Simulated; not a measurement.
ZrS3 (layers cut from the bulk crystal), computed twice by G0W0.

The cell holds 8 atoms: 6 S and 2 Zr. Its edges and angles: a = 5.109 Å, b = 3.612 Å, c = 35.000 Å, α = 90.0°, β = 90.0°, γ = 90.0°. It derives from ZrS3. Vacuum lies along c.

```xyz
8
Lattice="5.1089 0.0000 0.0000 0.0000 3.6117 0.0000 0.0000 0.0000 35.0000" Properties=species:S:1:pos:R:3
S     4.4943    2.7088   14.5526
S     2.4086    2.7088   14.5532
Zr    3.4518    0.9029   16.1209
S     0.8973    0.9029   17.0082
S     3.4518    2.7088   17.9918
Zr    0.8973    2.7088   18.8791
S     1.9405    0.9029   20.4468
S     4.9636    0.9029   20.4474
```

The structure was relaxed with PBE-D3(BJ). The runs that relaxed it are not among those shown.

The first (start PBE, 4×4×1 mesh, 205 empty bands, screening to 27 eV, PAW set soft_1 files; 4 threads of Arm Neoverse V2, shared host) gave, on its mesh: starting gap 1.09 eV, G0W0 gap 2.11 eV, mean of 1 + 4πα/V (set by the cell height) 2.53, 69 s.

The second gave: starting gap 1.09 eV, G0W0 gap 2.20 eV, mean of 1 + 4πα/V (set by the cell height) 2.53, 81 s.

Question: What was changed in the input? Choose among start, files, mesh, bands and cutoff, frequency model or another key.

Changed: frequency model from contour deformation to plasmon pole. The starting gap stayed, which rules out the functional and points to the GW step. Other changes could give like numbers; this is the one that was made.

Limits: not at the basis limit; coarse mesh for a sheet; no spin-orbit coupling.

[Paths, hosts, dates, memory and timing lines, banners, echoed tables and standing remarks are left out of the program output.]

[Logs are printed without paths, hosts, clocks, repeated set-up lines and the standing remarks that a program may print on its own settings, such as how far it seeks lower states.]

[Runs of the session that timed out or met a known fault of the program may be left out.]

[Cells called generated may have been cut or substituted from an entry of the Crystallography Open Database or the Materials Project.]

[Hosts, paths, dates, database ids (printed as entryN), source tags and the programs' standing remarks are cut or masked in the printed files.]
